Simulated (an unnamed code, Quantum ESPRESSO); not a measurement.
## RbCl (Pm-3m): from Born charge to LO-TO splitting

Aim: work out the LO frequency and the static dielectric constant of RbCl (Pm-3m) from one linear-response run, then check them.

Program: Quantum ESPRESSO 7.5. Level of theory: DFT LDA, scalar-relativistic, plane waves, GBRV ultrasoft pseudopotentials. Results are calculated unless marked as measured.

## (1) The relaxed structure

The structure is cubic, space group Pm-3m (No. 221). Conventional cell: a = 3.783 Å, b = 3.783 Å, c = 3.783 Å, α = 90.00°, β = 90.00°, γ = 90.00°. Rb has 8 Cl at 3.28 Å nearest. Cl has 8 Rb at 3.28 Å nearest. Farther neighbours and most contacts between anions are not listed.

As a file:

```
CELL_PARAMETERS angstrom
3.78294 0.00000 0.00000
0.00000 3.78294 0.00000
0.00000 0.00000 3.78294
ATOMIC_POSITIONS crystal
Rb 0.00000 0.00000 0.00000
Cl 0.50000 0.50000 0.50000
```

This is the cell after its relaxation at this level of theory, not the database cell from which that began.

## (2) What the response run gave

A linear-response run on the relaxed cell, with the response to an electric field; only its zone-centre results are used. Cutoff 40 Ry, k mesh 6×6×6.

The program printed:

```text
[banners, grids, parts of the stress and lines that vanish by symmetry left out]
Program PHONON v.7.5
     Reading xml data from directory:

[...]
Exchange-correlation= PZ
                           (   1   1   0   0   0   0   0)
[...]
(   4 q-points):
[...]
kinetic-energy cut-off    =      40.0000  Ry
     charge density cut-off    =     240.0000  Ry
     convergence threshold     =      1.0E-18
[...]
Exchange-correlation= PZ
                           (   1   1   0   0   0   0   0)
[...]
q = (   0.0000000   0.0000000   0.0000000 )
     49 Sym.Ops. (with q -> -q+G )
     G cutoff =  310.6766  (  22983 G-vectors)     FFT grid: ( 36, 36, 36)
     G cutoff =  207.1178  (  12533 G-vectors)  smooth grid: ( 30, 30, 30)
     number of k points=    20
[...]
Mode symmetry, O_h (m-3m)  point group:
[...]
Dielectric constant
[...]
End of electric fields calculation
          Dielectric constant in cartesian axis
          (       2.913309389       0.000000000       0.000000000 )
          (       0.000000000       2.913309389       0.000000000 )
          (       0.000000000       0.000000000       2.913309389 )
          Effective charges (d Force / dE) in cartesian axis without acoustic sum rule applied (asr)
           atom    1  Rb    Mean Z*:        1.23314
      Ex  (        1.23314        0.00000        0.00000 )
      Ey  (        0.00000        1.23314        0.00000 )
      Ez  (        0.00000        0.00000        1.23314 )
           atom    2  Cl    Mean Z*:       -1.23685
      Ex  (       -1.23685        0.00000        0.00000 )
      Ey  (        0.00000       -1.23685        0.00000 )
      Ez  (        0.00000        0.00000       -1.23685 )
          Effective charges Sum: Mean:       -0.00370
[...]
Effective charges (d Force / dE) in cartesian axis with asr applied:
           atom    1  Rb    Mean Z*:        1.23500
[...]
atom    2  Cl    Mean Z*:       -1.23500
[...]
Representation #   1 modes #   1   2   3
[...]
End of self-consistent calculation
     Convergence has been achieved
     Representation #   2 modes #   4   5   6
[...]
End of self-consistent calculation
     Convergence has been achieved
[...]
Dielectric constant in cartesian axis
          (       2.913309389       0.000000000       0.000000000 )
          (       0.000000000       2.913309389       0.000000000 )
          (       0.000000000       0.000000000       2.913309389 )
          Effective charges (d Force / dE) in cartesian axis without acoustic sum rule applied (asr)
[...]
End of self-consistent calculation
     Convergence has been achieved
     Representation #   3 mode #   4
[...]
Convergence has been achieved
     Representation #   4 modes #   5   6
[...]
Convergence has been achieved
[...]
q = (    0.000000000   0.000000000  -0.500000000 )
[...]
freq (    1) =       1.813693 [THz] =      60.498300 [cm-1]
     freq (    2) =       1.813693 [THz] =      60.498300 [cm-1]
     freq (    3) =       3.144838 [THz] =     104.900492 [cm-1]
     freq (    4) =       3.144838 [THz] =     104.900492 [cm-1]
     freq (    5) =       3.395099 [THz] =     113.248299 [cm-1]
     freq (    6) =       5.029594 [THz] =     167.769209 [cm-1]
[...]
Mode symmetry, D_4h(4/mmm) point group:
     freq (   1-   2) =         60.5  [cm-1]   --> E_u  X_5' M_5'
     freq (   3-   4) =        104.9  [cm-1]   --> E_g  X_5  M_5
     freq (   5-   5) =        113.2  [cm-1]   --> A_2u X_4' M_4'
     freq (   6-   6) =        167.8  [cm-1]   --> A_1g X_1  M_1
[...]
Mode symmetry, D_4h(4/mmm) point group:
[...]
Representation #   1 mode #   1
[...]
Convergence has been achieved
     Representation #   2 mode #   2
[...]
Convergence has been achieved
     Representation #   3 modes #   3   4
[...]
Convergence has been achieved
     Representation #   4 modes #   5   6
[...]
Convergence has been achieved
[...]
q = (    0.000000000  -0.500000000  -0.500000000 )
[...]
freq (    1) =       1.662739 [THz] =      55.462988 [cm-1]
     freq (    2) =       2.365796 [THz] =      78.914470 [cm-1]
     freq (    3) =       2.365796 [THz] =      78.914470 [cm-1]
     freq (    4) =       2.870293 [THz] =      95.742678 [cm-1]
     freq (    5) =       4.467407 [THz] =     149.016654 [cm-1]
     freq (    6) =       4.467407 [THz] =     149.016654 [cm-1]
[...]
Mode symmetry, D_4h(4/mmm) point group:
     freq (   1-   1) =         55.5  [cm-1]   --> A_2u X_4' M_4'
     freq (   2-   3) =         78.9  [cm-1]   --> E_u  X_5' M_5'
     freq (   4-   4) =         95.7  [cm-1]   --> B_1u X_2' M_2'
     freq (   5-   6) =        149.0  [cm-1]   --> E_u  X_5' M_5'
[...]
Mode symmetry, O_h (m-3m)  point group:
[...]
Representation #   1 modes #   1   2   3
[...]
End of self-consistent calculation
     Convergence has been achieved
     Representation #   2 modes #   4   5   6
[...]
End of self-consistent calculation
     Convergence has been achieved
[...]
q = (   -0.500000000  -0.500000000  -0.500000000 )
[...]
freq (    1) =       2.589778 [THz] =      86.385704 [cm-1]
     freq (    2) =       2.589778 [THz] =      86.385704 [cm-1]
     freq (    3) =       2.589778 [THz] =      86.385704 [cm-1]
     freq (    4) =       4.332396 [THz] =     144.513189 [cm-1]
     freq (    5) =       4.332396 [THz] =     144.513189 [cm-1]
     freq (    6) =       4.332396 [THz] =     144.513189 [cm-1]
[...]
Mode symmetry, O_h (m-3m)  point group:
     freq (   1-   3) =         86.4  [cm-1]   --> T_1u G_15  G_4-
     freq (   4-   6) =        144.5  [cm-1]   --> T_2g G_25' G_5+

   JOB DONE.
```

```tsv
quantity	value
cell volume Ω (Å³)	54.136
mass of Rb (u)	85.468
mass of Cl (u)	35.450
Born charge of Rb, raw (e)	1.233
Born charge of Cl, raw (e)	-1.237
ε∞	2.913
ω(TO) after the sum rule (cm⁻¹)	120.6
```

## (3) The calculation

The charges must sum to zero over the cell; taking off their mean, -0.002 e, leaves Z* = 1.235 e on Rb. In the polar mode Rb moves against Cl, so the reduced mass is μ = 85.47 × 35.45 / 120.92 = 25.057 u.

A longitudinal wave builds up a field that adds to the restoring force: ω(LO)² = ω(TO)² + 4π Z*² / (μ Ω ε∞), in Hartree atomic units. With μ = 45676 electron masses and Ω = 365.33 bohr³ the second term is 3.9423e-07 Ha², or 18990 cm⁻² (1 Ha = 219474.6 cm⁻¹).

So ω(LO) = √(14537 + 18990) = 183.1 cm⁻¹, and by the Lyddane-Sachs-Teller relation ε₀ = ε∞ (ω(LO)/ω(TO))² = 6.72.

## (4) Check against the program

The analysis program adds the same non-analytic term to the full matrix, here for q along (1 0 0).

The program printed:

```text
[banner, memory and clock lines left out]
Program DYNMAT v.7.5

     Reading Dynamical Matrix from file x.dyn1
     ...Force constants read
     ...epsilon and Z* read

     Polarizability (A^3 units)
     multiply by 0.610586 for Clausius-Mossotti correction
         8.242603    0.000000    0.000000
         0.000000    8.242603    0.000000
         0.000000    0.000000    8.242603

     IR activities are in (D/A)^2/amu units

# mode   [cm-1]    [THz]      IR
    1     -0.00   -0.0000    0.0000
    2     -0.00   -0.0000    0.0000
    3      0.00    0.0000    0.0000
    4    120.57    3.6145    1.4043
    5    120.57    3.6145    1.4043
    6    183.10    5.4893    1.4043
```

ε₀ comes from the program's run without a direction of q.

```tsv
quantity	by hand	program
ω(LO) (cm⁻¹)	183.1	183.1
ε₀	6.72	6.72
```

## (5) What came out

- TO mode: 120.6 cm⁻¹
- LO mode: 183.1 cm⁻¹
- static dielectric constant: 6.719

The LO mode of RbCl (Pm-3m) lies at 183 cm⁻¹, 63 cm⁻¹ above the TO mode; the formula meets the program within 0.1 cm⁻¹, as it must for a cubic crystal with one polar mode. ω(LO)² − ω(TO)² goes with Z*²/ε∞: an error of 5 % in ε∞ would move the LO mode by 2.5 cm⁻¹, and semilocal functionals tend to overestimate ε∞. These are harmonic values at zero temperature, at the volume of this functional, for the structure held cubic; stability elsewhere in the zone is no part of this calculation.

Measured cost of this study's runs, whether or not they are used above (LDA, RbCl, 2 atoms, k-mesh 6×6×6, cutoff 40 Ry), on shared hosts:

| program | run | q-mesh | hardware | runs | wall time |
| --- | --- | --- | --- | --- | --- |
| Quantum ESPRESSO's pw.x | SCF | – | 2 MPI ranks of Intel Xeon Platinum 8488C (Sapphire Rapids) | 1 | 6.2 s |
| Quantum ESPRESSO's ph.x | phonons by linear response | 2×2×2 | 2 MPI ranks of Intel Xeon Platinum 8488C (Sapphire Rapids) | 1 | 5.4 min |
| Quantum ESPRESSO's dynmat.x | zone-centre modes, IR and Raman | – | 1 thread of Intel Xeon Platinum 8488C (Sapphire Rapids) | 2 | 0.97 to 1 s each |

Each time is that of one step. Some steps read the files of earlier runs, which need not all be listed here.

[Host names and launcher messages were left out of these logs when they were recorded.]

[Logs are printed without paths, hosts, clocks, repeated set-up lines and the standing remarks that a program may print on its own settings, such as how far it seeks lower states.]

[Hosts, paths, dates, database ids (printed as entryN), source tags and the programs' standing remarks are cut or masked in the printed files.]
